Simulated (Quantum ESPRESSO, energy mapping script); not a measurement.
# Spin model of NiI2 from collinear orders

How strongly do the moments of NiI2 couple under PBE+U (9 eV), QE, GBRV? The plan is to run several orders and fit a Heisenberg model.

Program: Quantum ESPRESSO 7.5. Level of theory: PBE with U = 9 eV on Ni d, ortho-atomic projectors; plane waves, U on orthogonalised atomic orbitals unless named otherwise, collinear spin, no spin–orbit coupling. Results are calculated unless marked as measured.

The database entry behind the starting cell differs from later determinations by our own check (an axis about 0.9 % short against later determinations), so it need not match the best structure at ambient conditions.

## (1) The starting structure

The structure is trigonal, space group R-3m (No. 166). The conventional cell has a = 3.892 Å, b = 3.892 Å, c = 19.634 Å, α = 90.00°, β = 90.00°, γ = 120.00°. Ni has 6 I at 2.78 Å nearest. I has 3 Ni at 2.78 Å nearest. Farther neighbours and most contacts between anions are not listed.

The U corrects the self-interaction that lets semilocal functionals spread d and f electrons too far. Its value here is typed, not computed. These runs use Quantum ESPRESSO.

## (2) Run 1 (parallel; cell A, 6 atoms)

The parallel order is the zero of energy for this cell and mesh.

The potential files are GBRV's for PBE; pw.x takes the functional from them.

File pw.in:

```
&control
  calculation = 'scf'
  prefix = 'pw'
  outdir = './tmp/'
  pseudo_dir = './pseudo/'
  verbosity = 'low'
/
&system
  ibrav = 0
  nat = 6
  ntyp = 2
  ecutwfc = 45
  ecutrho = 360
  nbnd = 47
  occupations = 'smearing'
  smearing = 'fd'
  degauss = 0.00367493
  nspin = 2
  starting_magnetization(1) = 0.1111
/
&electrons
  conv_thr = 1.5e-08
  electron_maxstep = 120
  mixing_beta = 0.3
  mixing_mode = 'plain'
/
ATOMIC_SPECIES
  Ni 58.6934 Ni.upf
  I 126.9045 I.upf
CELL_PARAMETERS angstrom
  -1.94600000 3.37057087 0.00000000
  -5.83800000 -3.37057087 0.00000000
  1.94600000 1.12352362 6.54466667
ATOMIC_POSITIONS crystal
  Ni 0.50000000 0.50000000 0.00000000
  Ni 0.00000000 0.00000000 0.00000000
  I 0.50000000 0.75000000 0.75000000
  I 0.00000000 0.25000000 0.75000000
  I 0.50000000 0.25000000 0.25000000
  I 0.00000000 0.75000000 0.25000000
K_POINTS automatic
  6 4 4 0 0 0
HUBBARD {ortho-atomic}
U Ni-3d 9
```

Launch:

```
$ OMP_NUM_THREADS=1 mpirun -n 8 pw.x -nk 8 -in pw.in > pw.out
```

The log of the run:

```text
Program PWSCF v.7.5 starts
[...]
unit-cell volume          =    1158.7518 (a.u.)^3
     number of atoms/cell      =            6
[...]
number of electrons       =        64.00
     number of Kohn-Sham states=           47
     kinetic-energy cutoff     =      45.0000  Ry
     charge density cutoff     =     360.0000  Ry
     scf convergence threshold =      1.5E-08
[...]
Exchange-correlation= SLA  PW   PBE  PBE
[...]
Hubbard projectors: ortho-atomic
     Hubbard parameters of DFT+U (Dudarev formulation) in eV:
[...]
atomic species   magnetization
[...]
4 Sym. Ops., with inversion, found
[...]
number of k points=    40  Fermi-Dirac smearing, width (Ry)=  0.0037
[...]
Number of occupied Hubbard levels =   16.0000
     Atomic wfc used for Hubbard projectors are orthogonalized
[...]
iteration #  1     ecut=    45.00 Ry     beta= 0.30
[...]
Number of occupied Hubbard levels =    9.1023
     total energy              =    -935.61681299 Ry
     estimated scf accuracy    <      40.81084762 Ry
     total magnetization       =     7.49 Bohr mag/cell
     absolute magnetization    =     7.96 Bohr mag/cell
     iteration #  2     ecut=    45.00 Ry     beta= 0.30
[...]
total energy              =    -945.82474443 Ry
     estimated scf accuracy    <      30.57434331 Ry
     total magnetization       =     0.24 Bohr mag/cell
     absolute magnetization    =     0.41 Bohr mag/cell
     iteration #  3     ecut=    45.00 Ry     beta= 0.30
[...]
total energy              =    -948.13615145 Ry
     estimated scf accuracy    <       2.07645580 Ry
     total magnetization       =     3.85 Bohr mag/cell
     absolute magnetization    =     3.88 Bohr mag/cell
     iteration #  4     ecut=    45.00 Ry     beta= 0.30
[...]
total energy              =    -948.78964929 Ry
     estimated scf accuracy    <       0.65362230 Ry
     total magnetization       =     4.00 Bohr mag/cell
     absolute magnetization    =     4.12 Bohr mag/cell
     iteration #  5     ecut=    45.00 Ry     beta= 0.30
[...]
total energy              =    -948.81697626 Ry
     estimated scf accuracy    <       0.56778609 Ry
     total magnetization       =     4.00 Bohr mag/cell
     absolute magnetization    =     4.06 Bohr mag/cell
     iteration #  6     ecut=    45.00 Ry     beta= 0.30
[...]
total energy              =    -948.87574122 Ry
     estimated scf accuracy    <       0.00758658 Ry
     total magnetization       =     4.00 Bohr mag/cell
     absolute magnetization    =     4.10 Bohr mag/cell
     iteration #  7     ecut=    45.00 Ry     beta= 0.30
[...]
total energy              =    -948.88056706 Ry
     estimated scf accuracy    <       0.02011843 Ry
     total magnetization       =     4.00 Bohr mag/cell
     absolute magnetization    =     4.11 Bohr mag/cell
     iteration #  8     ecut=    45.00 Ry     beta= 0.30
[...]
total energy              =    -948.87930424 Ry
     estimated scf accuracy    <       0.01483463 Ry
     total magnetization       =     4.00 Bohr mag/cell
     absolute magnetization    =     4.11 Bohr mag/cell
     iteration #  9     ecut=    45.00 Ry     beta= 0.30
[...]
total energy              =    -948.87961610 Ry
     estimated scf accuracy    <       0.00607388 Ry
     total magnetization       =     4.00 Bohr mag/cell
     absolute magnetization    =     4.10 Bohr mag/cell
     iteration # 10     ecut=    45.00 Ry     beta= 0.30
[...]
total energy              =    -948.87973489 Ry
     estimated scf accuracy    <       0.00589107 Ry
     total magnetization       =     4.00 Bohr mag/cell
     absolute magnetization    =     4.10 Bohr mag/cell
[...]
total energy              =    -948.87996165 Ry
[...]
iteration # 21     ecut=    45.00 Ry     beta= 0.30
[...]
total energy              =    -948.87996552 Ry
     estimated scf accuracy    <       0.00000104 Ry
     total magnetization       =     4.00 Bohr mag/cell
     absolute magnetization    =     4.09 Bohr mag/cell
     iteration # 22     ecut=    45.00 Ry     beta= 0.30
[...]
total energy              =    -948.87996977 Ry
     estimated scf accuracy    <       0.00000026 Ry
     total magnetization       =     4.00 Bohr mag/cell
     absolute magnetization    =     4.09 Bohr mag/cell
     iteration # 23     ecut=    45.00 Ry     beta= 0.30
[...]
total energy              =    -948.87997101 Ry
     estimated scf accuracy    <       0.00000009 Ry
[...]
eigenvalues:
[...]
eigenvectors (columns):
[...]
occupation matrix ns (before diag.):
[...]
SPIN  2
     eigenvalues:
[...]
eigenvectors (columns):
[...]
occupation matrix ns (before diag.):
       0.993 -0.000 -0.000  0.000  0.000
      -0.000  0.417  0.000  0.000  0.393
      -0.000  0.000  0.417  0.393  0.000
       0.000  0.000  0.393  0.724 -0.000
       0.000  0.393  0.000 -0.000  0.724
     Number of occupied Hubbard levels =   16.5161
 ------ SPIN UP ------------
          k = 0.0000 0.0000 0.0000 (  5887 PWs)   bands (ev):
   -99.6472 -99.6461 -60.0440 -60.0429 -59.9767 -59.9765 -59.9756 -59.9754
    -6.9926  -5.9432  -5.8660  -5.8469  -2.7270  -2.7263  -2.6929  -2.2178
    -1.9183  -1.9160  -1.7801  -1.7797  -1.7439  -1.6621   1.2903   1.4504
     1.9437   4.1987   4.3360   5.8801   5.8952   5.9368   6.0537   6.0537
     6.0584   6.0584   8.3589   9.8251  10.9582  10.9741  11.5108  12.6678
    12.6680  12.7391  12.9208  14.5731  15.0387  15.0390  15.4956
          k = 0.0000 0.0000 0.1487 (  5909 PWs)   bands (ev):
   -99.6472 -99.6461 -60.0440 -60.0429 -59.9767 -59.9764 -59.9756 -59.9754
    -6.8891  -6.1026  -5.9388  -5.7741  -2.7266  -2.7259  -2.6939  -2.2516
    -1.9133  -1.9072  -1.7800  -1.7797  -1.7394  -1.6622   1.4440   1.9030
     2.1272   3.9050   4.4535   4.9578   5.2758   5.7339   5.9150   5.9150
     6.1924   6.1924   8.8600  10.5883  11.0908  11.4658  12.0111  12.4103
    12.7832  12.7834  13.3982  14.2089  15.2132  15.2135  15.5874
          k =-0.0000 0.0000-0.2973 (  5902 PWs)   bands (ev):
[...]
13.0944  13.1350  14.0561  14.2528  14.9410  15.3046  15.3435
          k =-0.1250-0.0722 0.0496 (  5875 PWs)   bands (ev):
[...]
[... cut ...]
    13.2446  13.2792  13.8623  13.9147  13.9673  14.6575  15.0762
          k =-0.2083 0.0722 0.0496 (  5888 PWs)   bands (ev):
[...]
13.0289  13.5860  13.8357  13.8482  15.0084  15.6083  15.6167
          k =-0.2083 0.0722 0.1982 (  5909 PWs)   bands (ev):
[...]
13.3539  13.6712  13.7679  13.8951  14.5035  15.0311  15.1305
          k =-0.2083 0.0722-0.2478 (  5907 PWs)   bands (ev):
[...]
13.2893  13.4271  13.7029  13.7975  14.3291  15.0703  15.1644
          k =-0.2083 0.0722-0.0991 (  5892 PWs)   bands (ev):
[...]
13.1132  13.6099  14.1865  14.3298  14.8707  15.4873  15.5854
          k = 0.1667 0.2887-0.0991 (  5890 PWs)   bands (ev):
[...]
13.3803  13.3803  13.8518  13.8518  14.4117  14.4117  15.3728
          k = 0.1667 0.2887 0.0496 (  5899 PWs)   bands (ev):
[...]
13.3560  13.4695  13.5665  13.9355  14.3693  14.6850  15.1607
          k = 0.1667 0.2887-0.3965 (  5894 PWs)   bands (ev):
[...]
k =-0.1667 0.2887 0.0000 (  5910 PWs)   bands (ev):
[...]
k =-0.1667 0.2887 0.1487 (  5902 PWs)   bands (ev):
[...]
k =-0.1667 0.2887-0.2973 (  5912 PWs)   bands (ev):
[...]
k =-0.2917 0.2165 0.0496 (  5924 PWs)   bands (ev):
[...]
k =-0.2917 0.2165 0.1982 (  5908 PWs)   bands (ev):
[...]
k =-0.2917 0.2165-0.2478 (  5919 PWs)   bands (ev):
[...]
k =-0.2917 0.2165-0.0991 (  5905 PWs)   bands (ev):
[...]
k = 0.0833 0.4330-0.0991 (  5908 PWs)   bands (ev):
[...]
k = 0.0833 0.4330 0.0496 (  5919 PWs)   bands (ev):
[...]
k = 0.0833 0.4330-0.3965 (  5920 PWs)   bands (ev):
[...]
k = 0.2500-0.4330-0.0000 (  5916 PWs)   bands (ev):
[...]
k = 0.2500-0.4330 0.1487 (  5918 PWs)   bands (ev):
[...]
k = 0.2500-0.4330-0.2973 (  5912 PWs)   bands (ev):
[...]
k = 0.1250-0.5052 0.0496 (  5908 PWs)   bands (ev):
[...]
k = 0.1250-0.5052 0.1982 (  5916 PWs)   bands (ev):
[...]
k = 0.1250-0.5052-0.2478 (  5910 PWs)   bands (ev):
[...]
12.6254  12.6254  13.5521  13.5521  16.6283  16.6283  17.4816
          k = 0.1250-0.5052-0.0991 (  5906 PWs)   bands (ev):
[...]
12.7889  12.7889  13.3606  13.3607  16.3151  16.3152  16.7743
          k = 0.5000-0.2887-0.0991 (  5896 PWs)   bands (ev):
[...]
13.2507  13.2507  14.2246  14.2246  15.0322  15.0322  16.1047
          k = 0.5000-0.2887 0.0496 (  5910 PWs)   bands (ev):
[...]
12.5541  12.5541  13.5594  13.5594  16.4203  16.4204  17.3239
          k = 0.5000-0.2887-0.3965 (  5912 PWs)   bands (ev):
   -97.3500 -97.3493 -57.7814 -57.7807 -57.7622 -57.7621 -57.7615 -57.7614
    -5.7545  -5.7545  -5.4650  -5.4649  -0.7331  -0.7328  -0.5049  -0.5043
    -0.3757  -0.3754   1.5220   1.5220   2.0301   2.0301   4.2938   4.2938
     4.4349   4.4349   5.1260   5.1261   5.1363   5.1363   8.5317   8.5318
     8.7088   8.7089   8.9766   8.9768  11.0302  11.0303  11.6493  11.6493
    12.8862  12.8862  13.0671  13.0671  15.6883  15.6883  19.1645
     the Fermi energy is     7.2329 ev
!    total energy              =    -948.87997113 Ry
     estimated scf accuracy    <          6.3E-09 Ry
     smearing contrib. (-TS)   =      -0.00000000 Ry
     internal energy E=F+TS    =    -948.87997113 Ry
     The total energy is F=E-TS. E is the sum of the following terms:
     one-electron contribution =    -752.28819043 Ry
     hartree contribution      =     397.94003198 Ry
     xc contribution           =    -264.76458725 Ry
     ewald contribution        =    -329.96013228 Ry
     Hubbard energy            =       0.19290686 Ry
     total magnetization       =     4.00 Bohr mag/cell
     absolute magnetization    =     4.09 Bohr mag/cell
     convergence has been achieved in  25 iterations
=------------------------------------------------------------------------------=
   JOB DONE.
=------------------------------------------------------------------------------=
```

Elapsed: 1.8 min, on 8 MPI ranks of Arm Neoverse V2, shared host; peak memory 1.9 GiB; 15 min of CPU time.

Spin moment in the sphere by atom:

| atom | spin moment in the sphere (μB) |
| --- | --- |
| Ni1 | 1.72 |
| Ni2 | 1.72 |
| I3 | 0.09 |
| I4 | 0.09 |
| I5 | 0.09 |
| I6 | 0.09 |

The run ends ferromagnetic.

## (3) Order 2: compensated +−, cell A of 6 atoms

This order reverses 4 of the 6 neighbours at 3.89 Å, 4 of the 6 neighbours at 6.74 Å and 4 of the 6 neighbours at 6.92 Å, counted for an average magnetic atom.

Edit pw.in of step 2 so:

```diff
@@ -10,6 +10,6 @@
   nat = 6
-  ntyp = 2
+  ntyp = 3
   ecutwfc = 45
   ecutrho = 360
-  nbnd = 47
+  nbnd = 45
   occupations = 'smearing'
@@ -19,2 +19,3 @@
   starting_magnetization(1) = 0.1111
+  starting_magnetization(2) = -0.1111
 /
@@ -27,3 +28,4 @@
 ATOMIC_SPECIES
-  Ni 58.6934 Ni.upf
+  Ni1 58.6934 Ni.upf
+  Ni2 58.6934 Ni.upf
   I 126.9045 I.upf
@@ -34,4 +36,4 @@
 ATOMIC_POSITIONS crystal
-  Ni 0.50000000 0.50000000 0.00000000
-  Ni 0.00000000 0.00000000 0.00000000
+  Ni1 0.50000000 0.50000000 0.00000000
+  Ni2 0.00000000 0.00000000 0.00000000
   I 0.50000000 0.75000000 0.75000000
@@ -43,2 +45,3 @@
 HUBBARD {ortho-atomic}
-U Ni-3d 9
+U Ni1-3d 9
+U Ni2-3d 9
```

The log of the run:

```text
[banner, memory and clock lines left out]
Program PWSCF v.7.5 starts
[...]
unit-cell volume          =    1158.7518 (a.u.)^3
     number of atoms/cell      =            6
[...]
number of electrons       =        64.00
     number of Kohn-Sham states=           45
     kinetic-energy cutoff     =      45.0000  Ry
     charge density cutoff     =     360.0000  Ry
     scf convergence threshold =      1.5E-08
[...]
Exchange-correlation= SLA  PW   PBE  PBE
[...]
Hubbard projectors: ortho-atomic
     Hubbard parameters of DFT+U (Dudarev formulation) in eV:
[...]
atomic species   magnetization
[...]
4 Sym. Ops., with inversion, found
[...]
number of k points=    40  Fermi-Dirac smearing, width (Ry)=  0.0037
[...]
Number of occupied Hubbard levels =   16.0000
     Atomic wfc used for Hubbard projectors are orthogonalized
[...]
iteration #  1     ecut=    45.00 Ry     beta= 0.30
[...]
Number of occupied Hubbard levels =    8.9095
     total energy              =    -935.21843781 Ry
     estimated scf accuracy    <      41.65130117 Ry
     total magnetization       =    -0.00 Bohr mag/cell
     absolute magnetization    =     7.85 Bohr mag/cell
     iteration #  2     ecut=    45.00 Ry     beta= 0.30
[...]
total energy              =    -945.79439181 Ry
     estimated scf accuracy    <      31.28447578 Ry
     total magnetization       =     0.00 Bohr mag/cell
     absolute magnetization    =     0.41 Bohr mag/cell
     iteration #  3     ecut=    45.00 Ry     beta= 0.30
[...]
total energy              =    -948.06231244 Ry
     estimated scf accuracy    <       2.47503035 Ry
     total magnetization       =     0.00 Bohr mag/cell
     absolute magnetization    =     3.05 Bohr mag/cell
[...]
total energy              =    -948.87941351 Ry
[...]
iteration # 20     ecut=    45.00 Ry     beta= 0.30
[...]
total energy              =    -948.87941364 Ry
     estimated scf accuracy    <       0.00000003 Ry
     total magnetization       =     0.00 Bohr mag/cell
     absolute magnetization    =     3.87 Bohr mag/cell
     iteration # 21     ecut=    45.00 Ry     beta= 0.30
[...]
Magnetic moment per site  (integrated on atomic sphere of radius R)
     atom   1 (R=0.295)  charge= 16.7503  magn=  1.7233
     atom   2 (R=0.295)  charge= 16.7504  magn= -1.7233
[...]
k =-0.2083 0.0722 0.1982 (  5909 PWs)   bands (ev):
[...]
k =-0.2083 0.0722-0.2478 (  5907 PWs)   bands (ev):
[...]
k =-0.2083 0.0722-0.0991 (  5892 PWs)   bands (ev):
[...]
k = 0.1667 0.2887-0.0991 (  5890 PWs)   bands (ev):
[...]
k = 0.1667 0.2887 0.0496 (  5899 PWs)   bands (ev):
[...]
k = 0.1667 0.2887-0.3965 (  5894 PWs)   bands (ev):
[...]
k =-0.1667 0.2887 0.0000 (  5910 PWs)   bands (ev):
[...]
k =-0.1667 0.2887 0.1487 (  5902 PWs)   bands (ev):
[...]
k =-0.1667 0.2887-0.2973 (  5912 PWs)   bands (ev):
[...]
k =-0.2917 0.2165 0.0496 (  5924 PWs)   bands (ev):
[...]
k =-0.2917 0.2165 0.1982 (  5908 PWs)   bands (ev):
[...]
k =-0.2917 0.2165-0.2478 (  5919 PWs)   bands (ev):
[...]
k =-0.2917 0.2165-0.0991 (  5905 PWs)   bands (ev):
[...]
k = 0.0833 0.4330-0.0991 (  5908 PWs)   bands (ev):
[...]
k = 0.0833 0.4330 0.0496 (  5919 PWs)   bands (ev):
[...]
k = 0.0833 0.4330-0.3965 (  5920 PWs)   bands (ev):
[...]
k = 0.2500-0.4330-0.0000 (  5916 PWs)   bands (ev):
[...]
k = 0.2500-0.4330 0.1487 (  5918 PWs)   bands (ev):
[...]
k = 0.2500-0.4330-0.2973 (  5912 PWs)   bands (ev):
[...]
k = 0.1250-0.5052 0.0496 (  5908 PWs)   bands (ev):
[...]
k = 0.1250-0.5052 0.1982 (  5916 PWs)   bands (ev):
[...]
k = 0.1250-0.5052-0.2478 (  5910 PWs)   bands (ev):
[...]
k = 0.1250-0.5052-0.0991 (  5906 PWs)   bands (ev):
[...]
k = 0.5000-0.2887-0.0991 (  5896 PWs)   bands (ev):
[...]
k = 0.5000-0.2887 0.0496 (  5910 PWs)   bands (ev):
[...]
12.4612  12.5016  13.4474  13.5078  16.3062
          k = 0.5000-0.2887-0.3965 (  5912 PWs)   bands (ev):
[...]
4.2399   4.2520   4.3786   4.3930   5.1029   5.1062   5.9267   5.9598
     8.3199   8.5682   8.7928   8.8770  10.9842  11.0018  11.5787  11.5793
    12.7581  12.8609  12.9672  13.0211  15.5158
     the Fermi energy is     7.1855 ev
!    total energy              =    -948.87941366 Ry
     estimated scf accuracy    <       0.00000001 Ry
     smearing contrib. (-TS)   =      -0.00000000 Ry
     internal energy E=F+TS    =    -948.87941366 Ry
     The total energy is F=E-TS. E is the sum of the following terms:
     one-electron contribution =    -752.25165961 Ry
     hartree contribution      =     397.90333392 Ry
     xc contribution           =    -264.76248187 Ry
     ewald contribution        =    -329.96013228 Ry
     Hubbard energy            =       0.19152618 Ry
     total magnetization       =     0.00 Bohr mag/cell
     absolute magnetization    =     3.87 Bohr mag/cell
     convergence has been achieved in  21 iterations
```

The job ended after 91 s (8 MPI ranks; peak memory 2 GiB; 12 min of CPU time).

Spin moment in the sphere by atom:

| atom | spin moment in the sphere (μB) |
| --- | --- |
| Ni1 | 1.72 |
| Ni2 | -1.72 |
| I3 | -0.03 |
| I4 | 0.03 |
| I5 | -0.03 |
| I6 | 0.03 |

The run ends antiferromagnetic, 3.79 meV a magnetic atom above the parallel order of its cell.

## (4) Parallel start in cell B (9 atoms)

The parallel order again, as the reference for this cell.

File pw.in:

```
&control
  calculation = 'scf'
  prefix = 'pw'
  outdir = './tmp/'
  pseudo_dir = './pseudo/'
  verbosity = 'low'
/
&system
  ibrav = 0
  nat = 9
  ntyp = 2
  ecutwfc = 45
  ecutrho = 360
  nbnd = 68
  occupations = 'smearing'
  smearing = 'fd'
  degauss = 0.00367493
  nspin = 2
  starting_magnetization(1) = 0.1111
/
&electrons
  conv_thr = 2.2e-08
  electron_maxstep = 120
  mixing_beta = 0.3
  mixing_mode = 'plain'
/
ATOMIC_SPECIES
  Ni 58.6934 Ni.upf
  I 126.9045 I.upf
CELL_PARAMETERS angstrom
  -5.83800000 -3.37057087 0.00000000
  -5.83800000 3.37057087 0.00000000
  -1.94600000 -1.12352362 -6.54466667
ATOMIC_POSITIONS crystal
  Ni 0.66666667 0.66666667 0.00000000
  Ni 0.33333333 0.33333333 0.00000000
  Ni 0.00000000 0.00000000 0.00000000
  I 0.91666667 0.66666667 0.25000000
  I 0.58333333 0.33333333 0.25000000
  I 0.25000000 0.00000000 0.25000000
  I 0.41666667 0.66666667 0.75000000
  I 0.08333333 0.33333333 0.75000000
  I 0.75000000 0.00000000 0.75000000
K_POINTS automatic
  4 4 4 0 0 0
HUBBARD {ortho-atomic}
U Ni-3d 9
```

The log of the run:

```text
[banner, memory and clock lines left out]
Program PWSCF v.7.5 starts
[...]
unit-cell volume          =    1738.1277 (a.u.)^3
     number of atoms/cell      =            9
[...]
number of electrons       =        96.00
     number of Kohn-Sham states=           68
     kinetic-energy cutoff     =      45.0000  Ry
     charge density cutoff     =     360.0000  Ry
[...]
The total energy is F=E-TS. E is the sum of the following terms:
     one-electron contribution =   -1128.43187304 Ry
     hartree contribution      =     596.90891619 Ry
     xc contribution           =    -397.14635300 Ry
     ewald contribution        =    -494.94019843 Ry
     Hubbard energy            =       0.28936679 Ry
     total magnetization       =     6.00 Bohr mag/cell
     absolute magnetization    =     6.13 Bohr mag/cell
     convergence has been achieved in  26 iterations
[key lines of the parts left out:]
!    total energy              =   -1423.32014149 Ry
the Fermi energy is     7.2155 ev
```

It took 3.2 min on 8 MPI ranks; peak memory 2.9 GiB.

The run ends ferromagnetic. For each magnetic atom its energy differs from the parallel run of the first cell by -0.84 meV, an error that one common reference would have brought in.

[end of part 1 of 2]

[Logs and program files are shortened in this print: banners, set-up blocks, solver, clock and traceback lines can be left out without a mark of their own.]

[Logs are printed without paths, hosts, clocks, repeated set-up lines and the standing remarks that a program may print on its own settings, such as how far it seeks lower states.]

[Hosts, paths, dates, database ids (printed as entryN), source tags and the programs' standing remarks are cut or masked in the printed files.]

[Where a cell is said to come from a database of computed structures, the database is the Materials Project.]
